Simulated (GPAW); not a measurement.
## SrVO3: optical spectrum from first principles

Aim: the dielectric function of SrVO3, and the optical constants that follow from it.

Method: DFT, PBE, plane-wave PAW (GPAW data sets), scalar-relativistic, RPA, optical limit, in GPAW 26.7.0.

**1. Set-up**

The structure is cubic, space group Pm-3m (No. 221). Conventional cell: a = 3.841 Å, b = 3.841 Å, c = 3.841 Å, α = 90.00°, β = 90.00°, γ = 90.00°. Sr has 12 O at 2.72 Å nearest. V has 6 O at 1.92 Å nearest. O has 2 V at 1.92 Å and 4 Sr at 2.72 Å nearest. Farther neighbours and most contacts between anions are not listed.

**2. Ground state**

First the ground state: is it a metal or has it a gap?

This step: DFT, PBE, plane-wave PAW (GPAW data sets), scalar-relativistic, ground state (GPAW 26.7.0).

gs.py

```python
from ase import Atoms
from ase.dft.bandgap import bandgap
from gpaw import GPAW, PW, FermiDirac

atoms = Atoms(['Sr', 'V', 'O', 'O', 'O'],
              cell=[[3.840900000000, 0.000000000000, 0.000000000000],
                    [0.000000000000, 3.840900000000, 0.000000000000],
                    [0.000000000000, 0.000000000000, 3.840900000000]],
              scaled_positions=[[0.500000000000, 0.500000000000, 0.500000000000],
                                [0.000000000000, 0.000000000000, 0.000000000000],
                                [0.000000000000, 0.000000000000, 0.500000000000],
                                [0.000000000000, 0.500000000000, 0.000000000000],
                                [0.500000000000, 0.000000000000, 0.000000000000]],
              pbc=[True, True, True])
atoms.set_initial_magnetic_moments([0.0, 2.0, 0.0, 0.0, 0.0])
atoms.calc = GPAW(mode=PW(450), xc='PBE', kpts={'size': (6, 6, 6), 'gamma': True},
                  occupations=FermiDirac(0.05), maxiter=150, txt='gs.txt')
print('energy (eV)', atoms.get_potential_energy())
print('Fermi level (eV)', atoms.calc.get_fermi_level())
print('valence electrons', atoms.calc.get_number_of_electrons())
print('gap (eV)', bandgap(atoms.calc, output=None)[0])
print('direct gap (eV)', bandgap(atoms.calc, direct=True, output=None)[0])
print('moments', atoms.get_magnetic_moments().round(3).tolist())
atoms.calc.write('gs.gpw')
```

Started as:

```bash
> OMP_NUM_THREADS=1 python gs.py
```

Numbers of over 12 decimals in the logs are rounded to 6 here.

Output:

```text
__  _  _
 | _ |_)|_||  |
 |__||  | ||/\| - 26.7.0

Versions:
  Python: 3.12.14
  ASE:    3.29.0
  Numpy:  2.5.5
  Scipy:  1.18.1
  Libxc:  7.0.0

Input parameters:
  mode=PW(ecut=450.000000),
  kpts=MonkhorstPack(size=(6, 6, 6), gamma=True),
  maxiter=150,
  occupations=Occupations(name='fermi-dirac', width=0.05, fixmagmom=False),
  xc=XC(name='PBE')

Diagonalizing LCAO Hamiltonian
Converting LCAO to pw mode
   .--------.
  /|        |
 * |        |
 | |   Sr   |
 | |        |
 O .--------.
 |O        /
 V---O----*

Atoms  # Å, Bohr magnetons
|   | symbol |        x |        y |        z |    initial magnetic moments |
| 0 |     Sr | 1.920450 | 1.920450 | 1.920450 | ( 0.0000,  0.0000,  0.0000) |
| 1 |      V | 0.000000 | 0.000000 | 0.000000 | ( 0.0000,  0.0000,  2.0000) |
| 2 |      O | 0.000000 | 0.000000 | 1.920450 | ( 0.0000,  0.0000,  0.0000) |
| 3 |      O | 0.000000 | 1.920450 | 0.000000 | ( 0.0000,  0.0000,  0.0000) |
| 4 |      O | 1.920450 | 0.000000 | 0.000000 | ( 0.0000,  0.0000,  0.0000) |

Unit cell  # Å
| periodic |        x |        y |        z |  lengths |    angles |
|      yes | 3.840900 | 0.000000 | 0.000000 | 3.840900 | 90.000000 |
|      yes | 0.000000 | 3.840900 | 0.000000 | 3.840900 | 90.000000 |
|      yes | 0.000000 | 0.000000 | 3.840900 | 3.840900 | 90.000000 |

Number of symmetries: 48
Symmetry operations  # r_c * U_cc + t_c -> r_c
|    | kind |            matrix            |
|  0 |  E   |  1, 0, 0,  0, 1, 0,  0, 0, 1 |
|  1 |  σ   |  1, 0, 0,  0, 1, 0,  0, 0,-1 |
|  2 |  σ   |  1, 0, 0,  0, 0, 1,  0, 1, 0 |
|  3 |  C4  |  1, 0, 0,  0, 0, 1,  0,-1, 0 |
|  4 |  C4  |  1, 0, 0,  0, 0,-1,  0, 1, 0 |
|  5 |  σ   |  1, 0, 0,  0, 0,-1,  0,-1, 0 |
|  6 |  σ   |  1, 0, 0,  0,-1, 0,  0, 0, 1 |
|  7 |  C2  |  1, 0, 0,  0,-1, 0,  0, 0,-1 |
|  8 |  σ   |  0, 1, 0,  1, 0, 0,  0, 0, 1 |
|  9 |  C2  |  0, 1, 0,  1, 0, 0,  0, 0,-1 |
| 10 |  C3  |  0, 1, 0,  0, 0, 1,  1, 0, 0 |
| 11 |  S6  |  0, 1, 0,  0, 0, 1, -1, 0, 0 |
| 12 |  S6  |  0, 1, 0,  0, 0,-1,  1, 0, 0 |
| 13 |  C3  |  0, 1, 0,  0, 0,-1, -1, 0, 0 |
| 14 |  C4  |  0, 1, 0, -1, 0, 0,  0, 0, 1 |
| 15 |  S4  |  0, 1, 0, -1, 0, 0,  0, 0,-1 |
| 16 |  C3  |  0, 0, 1,  1, 0, 0,  0, 1, 0 |
| 17 |  S6  |  0, 0, 1,  1, 0, 0,  0,-1, 0 |
| 18 |  σ   |  0, 0, 1,  0, 1, 0,  1, 0, 0 |
| 19 |  C4  |  0, 0, 1,  0, 1, 0, -1, 0, 0 |
| 20 |  C2  |  0, 0, 1,  0,-1, 0,  1, 0, 0 |
| 21 |  S4  |  0, 0, 1,  0,-1, 0, -1, 0, 0 |
| 22 |  S6  |  0, 0, 1, -1, 0, 0,  0, 1, 0 |
| 23 |  C3  |  0, 0, 1, -1, 0, 0,  0,-1, 0 |
| 24 |  S6  |  0, 0,-1,  1, 0, 0,  0, 1, 0 |
| 25 |  C3  |  0, 0,-1,  1, 0, 0,  0,-1, 0 |
| 26 |  C4  |  0, 0,-1,  0, 1, 0,  1, 0, 0 |
| 27 |  σ   |  0, 0,-1,  0, 1, 0, -1, 0, 0 |
| 28 |  S4  |  0, 0,-1,  0,-1, 0,  1, 0, 0 |
| 29 |  C2  |  0, 0,-1,  0,-1, 0, -1, 0, 0 |
| 30 |  C3  |  0, 0,-1, -1, 0, 0,  0, 1, 0 |
| 31 |  S6  |  0, 0,-1, -1, 0, 0,  0,-1, 0 |
| 32 |  C4  |  0,-1, 0,  1, 0, 0,  0, 0, 1 |
| 33 |  S4  |  0,-1, 0,  1, 0, 0,  0, 0,-1 |
| 34 |  S6  |  0,-1, 0,  0, 0, 1,  1, 0, 0 |
| 35 |  C3  |  0,-1, 0,  0, 0, 1, -1, 0, 0 |
| 36 |  C3  |  0,-1, 0,  0, 0,-1,  1, 0, 0 |
| 37 |  S6  |  0,-1, 0,  0, 0,-1, -1, 0, 0 |
| 38 |  σ   |  0,-1, 0, -1, 0, 0,  0, 0, 1 |
| 39 |  C2  |  0,-1, 0, -1, 0, 0,  0, 0,-1 |
| 40 |  σ   | -1, 0, 0,  0, 1, 0,  0, 0, 1 |
| 41 |  C2  | -1, 0, 0,  0, 1, 0,  0, 0,-1 |
| 42 |  C2  | -1, 0, 0,  0, 0, 1,  0, 1, 0 |
| 43 |  S4  | -1, 0, 0,  0, 0, 1,  0,-1, 0 |
| 44 |  S4  | -1, 0, 0,  0, 0,-1,  0, 1, 0 |
| 45 |  C2  | -1, 0, 0,  0, 0,-1,  0,-1, 0 |
| 46 |  C2  | -1, 0, 0,  0,-1, 0,  0, 0, 1 |
| 47 |  i   | -1, 0, 0,  0,-1, 0,  0, 0,-1 |

BZ-sampling:
  Number of BZ points: 216
  Number of IBZ points: 20

  Monkhorst-Pack size: [6, 6, 6]
  Monkhorst-Pack shift: [0.083333, 0.083333, 0.083333]

K-points  # in reciprocal-cell coordinates
|     |                                coordinates |     weight |
|   0 | (  0.00000000,   0.00000000,   0.00000000) | 0.00462963 |
|   1 | (  0.16666667,   0.00000000,   0.00000000) | 0.02777778 |
|   2 | (  0.16666667,   0.16666667,   0.00000000) | 0.05555556 |
|   3 | (  0.16666667,   0.16666667,   0.16666667) | 0.03703704 |
|   4 | (  0.33333333,   0.00000000,   0.00000000) | 0.02777778 |
|   5 | (  0.33333333,   0.16666667,   0.00000000) | 0.11111111 |
|   6 | (  0.33333333,   0.16666667,   0.16666667) | 0.11111111 |
|   7 | (  0.33333333,   0.33333333,   0.00000000) | 0.05555556 |
|   8 | (  0.33333333,   0.33333333,   0.16666667) | 0.11111111 |
|   9 | (  0.33333333,   0.33333333,   0.33333333) | 0.03703704 |
| ... |                                            |            |
|  19 | (  0.50000000,   0.50000000,   0.50000000) | 0.00462963 |

Plane wave coefficients: 1253
Cutoff: 450.000000 eV

Spin-components: 2 (collinear spins)
Bands:           30
Projectors:      26
Spin-degeneracy: 1
Datatype:        complex128

Parallelization:
  kpt:    1
  domain: 1
  band:   1

Density:
  Valence electrons: 41.0
  Components: 2
  Grid points: [20 20 20]
  Charge: 0.0  # |e|

Potential:
  Grid points: [20 20 20]

species:
  Sr:
    name:    Strontium
    id:
    Z:       38.0
    valence: 10
    core:    28
    charge:  0.0  # [|e|]
    compensation charges:
      type: gauss
      rc: 0.40  # [Å]
      lmax: 2
    cutoffs:
      filter: 2.39  # [Å]
      core: 1.85  # [Å]
    projectors
    | kind |    occ | energy [eV] | rcut [Å] |
    |   4s |  2.000 |     -40.883 |    1.291 |
    |   5s |  2.000 |      -3.525 |    1.291 |
    |   4p |  6.000 |     -22.826 |    1.291 |
    |    p |        |       4.386 |    1.291 |
    |    d |        |       0.000 |    1.254 |

    Using partial waves for Sr as LCAO basis

  V:
    name:    Vanadium
    id:
    Z:       23.0
    valence: 13
    core:    10
    charge:  0.0  # [|e|]
    compensation charges:
      type: gauss
      rc: 0.37  # [Å]
      lmax: 2
    cutoffs:
      filter: 2.14  # [Å]
      core: 0.96  # [Å]
    projectors
    | kind |    occ | energy [eV] | rcut [Å] |
    |   3s |  2.000 |     -70.222 |    1.254 |
    |   4s |  2.000 |      -4.702 |    1.254 |
    |   3p |  6.000 |     -44.043 |    1.281 |
    |   4p |  0.000 |      -1.444 |    1.281 |
    |   3d |  3.000 |      -5.164 |    1.169 |
    |    d |        |      22.047 |    1.169 |

    Using partial waves for V as LCAO basis

  O:
    name:    Oxygen
    id:
    Z:       8.0
    valence: 6
    core:    2
    charge:  0.0  # [|e|]
    compensation charges:
      type: gauss
      rc: 0.21  # [Å]
      lmax: 2
    cutoffs:
      filter: 1.17  # [Å]
      core: 0.83  # [Å]
    projectors
    | kind |    occ | energy [eV] | rcut [Å] |
    |   2s |  2.000 |     -23.961 |    0.688 |
    |   2p |  4.000 |      -9.029 |    0.598 |
    |    s |        |       3.251 |    0.688 |
    |    p |        |      18.182 |    0.598 |
    |    d |        |       0.000 |    0.619 |

    Using partial waves for O as LCAO basis

Reference energy: -118439.822473  # eV

eigensolver:
  PPCG
  Converge bands: occupied
  niter=2

density mixing:
  MSR1-Mixer
  Pratt-step length: 0.05
  Maximum mixing coefficient: 0.75
  Old densities: 10
  SVD Regularization: 0.005
  Good broyden scale: 1.0
  Trust region scale: 1.0
  Backstep threshold: 4.0
  History deletion threshold: 6.0
  Fourier metric: weight=20.0, sigma=0.015

occupation numbers:
  Fermi-Dirac:
    width: 0.0500  # eV

poisson solver:
  ecut: 3600.000000  # eV

xc functional:
  name: PBE with 2 nearest neighbor stencil

convergence criteria:
- Maximum [total energy] change in last 3 cyles: 0.0005 eV / valence electron
- Maximum integral of absolute [dens]ity change: 0.0001 electrons / valence electron
- Maximum integral of absolute [eigenst]ate change: 4e-08 eV^2 / valence electron
maximum number of iterations: 150

SCF iterations
|iter     |      energy | eigst |  dens |  magmom |
|iter:   1||  -40.735089 | +0.18 |       |  +2.0053|
|iter:   2||  -39.229420 | -1.55 | -0.84 |  +1.9549|
|iter:   3||  -36.782825 | -0.65 | -0.90 |  +1.5150|
|iter:   4||  -36.613259 | -1.57 | -1.30 |  +1.3134|
|iter:   5||  -36.587376 | -2.31 | -1.45 |  +1.0320|
|iter:   6||  -36.616353 | -3.28 | -1.85 |  +0.7690|
|iter:   7||  -36.639032 | -2.96 | -2.18 |  +0.4173|
|iter:   8||  -36.639246 | -3.70 | -2.19 |  +0.5486|
|iter:   9||  -36.639265c| -3.99 | -2.68 |  +0.4328|
|iter:  10||  -36.640170c| -5.07 | -3.08 |  +0.4711|
|iter:  11||  -36.640268c| -6.25 | -3.72 |  +0.4802|
|iter:  12||  -36.640228c| -7.15 | -4.15c|  +0.4775|
|iter:  13||  -36.640233c| -7.77c| -4.67c|  +0.4778|

Converged in 13 steps
SCF loop duration: 25.638 s (1.972 s/step)
Energy contributions relative to reference atoms: (reference = -118439.822473)

Energy contributions:
  Kinetic:          18.131925
  Coulomb:         -17.570791
  Zero:             -0.352438
  External:          0.000000
  Xc:              -36.842301
  Entropy:          -0.013257
  Spinorbit:         0.000000
  ----------------------------
  Free energy:     -36.646862
  Extrapolated:    -36.640233

dipole moment: (-31.148370, -31.148370, -31.148370)  # |e|*Ang

Total magnetic moment: (0.000000, 0.000000, 0.477834)

Local magnetic moments
|        x |        y |         z |
| 0.000000 | 0.000000 |  0.000694 |  # Sr   0
| 0.000000 | 0.000000 |  0.448718 |  # V    1
| 0.000000 | 0.000000 | -0.004488 |  # O    2
| 0.000000 | 0.000000 | -0.004488 |  # O    3
| 0.000000 | 0.000000 | -0.004488 |  # O    4

Fermi level: 8.688
Eigenvalues  # (at kpt = [0.000, 0.000, 0.000])
| band index |      eig [eV] | occ [0-1] |      eig [eV] | occ [0-1] |
|          0 |       -57.373 |     1.000 |       -56.885 |     1.000 |
|        ... |               |           |               |           |
|         15 |         5.470 |     1.000 |         5.468 |     1.000 |
|         16 |         5.470 |     1.000 |         5.468 |     1.000 |
|         17 |         6.289 |     1.000 |         6.278 |     1.000 |
|         18 |         6.289 |     1.000 |         6.278 |     1.000 |
|         19 |         6.289 |     1.000 |         6.278 |     1.000 |
|         20 |         7.523 |     1.000 |         8.056 |     1.000 |
|         21 |         7.523 |     1.000 |         8.056 |     1.000 |
|         22 |         7.523 |     1.000 |         8.056 |     1.000 |
|         23 |         9.888 |     0.000 |        10.146 |     0.000 |
|         24 |         9.888 |     0.000 |        10.146 |     0.000 |
|         25 |        12.333 |     0.000 |        12.333 |     0.000 |
|         26 |        12.333 |     0.000 |        12.404 |     0.000 |
|         27 |        13.427 |     0.000 |        13.445 |     0.000 |
|         28 |        15.295 |     0.000 |        15.342 |     0.000 |
|         29 |        15.295 |     0.000 |        15.342 |     0.000 |

No gap
No difference between direct/indirect transitions

--- standard output ---
energy (eV) -36.640233
Fermi level (eV) 8.688052
valence electrons 41.0
gap (eV) 0.0
direct gap (eV) 0.0
moments [0.001, 0.449, -0.004, -0.004, -0.004]
```

It took 28 s on 1 thread of Arm Neoverse V2, shared host; peak memory 0.17 GiB.

Read-outs, printed or worked out from the files:

| Quantity | Value |
| --- | --- |
| energy | -36.64 eV |
| Fermi energy | 8.688 eV |
| electrons | 41 |
| site moments | 0.001, 0.449, -0.004, -0.004, -0.004 μB |

There are states at the Fermi level within the smearing, so the occupations stay smeared and the carriers get a Drude term.

**3. Bands for the response**

At the fixed density, many empty bands are solved on the mesh of the response, since the spectrum sums over them.

This step: DFT, PBE, plane-wave PAW (GPAW data sets), scalar-relativistic, bands at fixed density (GPAW 26.7.0).

nscf.py

```python
from ase.dft.bandgap import bandgap
from gpaw import GPAW, FermiDirac

calc = GPAW('gs.gpw').fixed_density(kpts={'size': (10, 10, 10), 'gamma': True}, nbands=48, convergence={'bands': 42},
                                    occupations=FermiDirac(0.05), txt='nscf.txt')
print('gap (eV)', bandgap(calc, output=None)[0])
print('direct gap (eV)', bandgap(calc, direct=True, output=None)[0])
print('top band over the Fermi level (eV)', min(calc.get_eigenvalues(kpt=k)[41] for k in range(len(calc.get_ibz_k_points()))) - calc.get_fermi_level())
calc.write('full.gpw', mode='all')
```

Started as:

```bash
> OMP_NUM_THREADS=1 python nscf.py
```

Output:

```text
Diagonalizing LCAO Hamiltonian
Converting LCAO to pw mode
convergence criteria:
- Maximum integral of absolute [eigenst]ate change: 4e-08 eV^2 / valence electron
maximum number of iterations: 150

SCF iterations
|iter     |      energy | eigst |  dens |  magmom |
|iter:   1||             | +2.92 |       |  +0.4778|
|iter:   2||             | +1.81 |       |  +0.4778|
|iter:   3||             | +0.83 |       |  +0.4778|
|iter:   4||             | -0.28 |       |  +0.4778|
|iter:   5||             | -1.24 |       |  +0.4778|
|iter:   6||             | -2.38 |       |  +0.4778|
|iter:   7||             | -3.33 |       |  +0.4778|
|iter:   8||             | -4.40 |       |  +0.4778|
|iter:   9||             | -5.32 |       |  +0.4778|
|iter:  10||             | -6.38 |       |  +0.4778|
|iter:  11||             | -7.23 |       |  +0.4778|
|iter:  12||             | -7.82c|       |  +0.4778|
SCF steps: 12
  __  _  _
 | _ |_)|_||  |
 |__||  | ||/\| - 26.7.0

Versions:
  Python: 3.12.14
  ASE:    3.29.0
  Numpy:  2.5.5
  Scipy:  1.18.1
  Libxc:  7.0.0

Input parameters:
  mode=PW(ecut=450.000000),
  convergence={'bands': 42},
  gpts=array([20, 20, 20]),
  kpts=MonkhorstPack(size=(10, 10, 10), gamma=True),
  maxiter=150,
  nbands=48,
  occupations=Occupations(name='fermi-dirac', width=0.05, fixmagmom=False),
  parallel={},
  xc=XC(name='PBE')

--- standard output ---
gap (eV) 0.0
direct gap (eV) 0.0
top band over the Fermi level (eV) 20.583697
```

Elapsed: 91 s, on 1 thread; peak memory 0.29 GiB.

[end of part 1 of 2]

[Machine, clock and banner lines and Python warnings are left out of the logs.]

[Logs are printed without paths, hosts, clocks, repeated set-up lines and the standing remarks that a program may print on its own settings, such as how far it seeks lower states.]

[Hosts, paths, dates, database ids (printed as entryN), source tags and the programs' standing remarks are cut or masked in the printed files.]
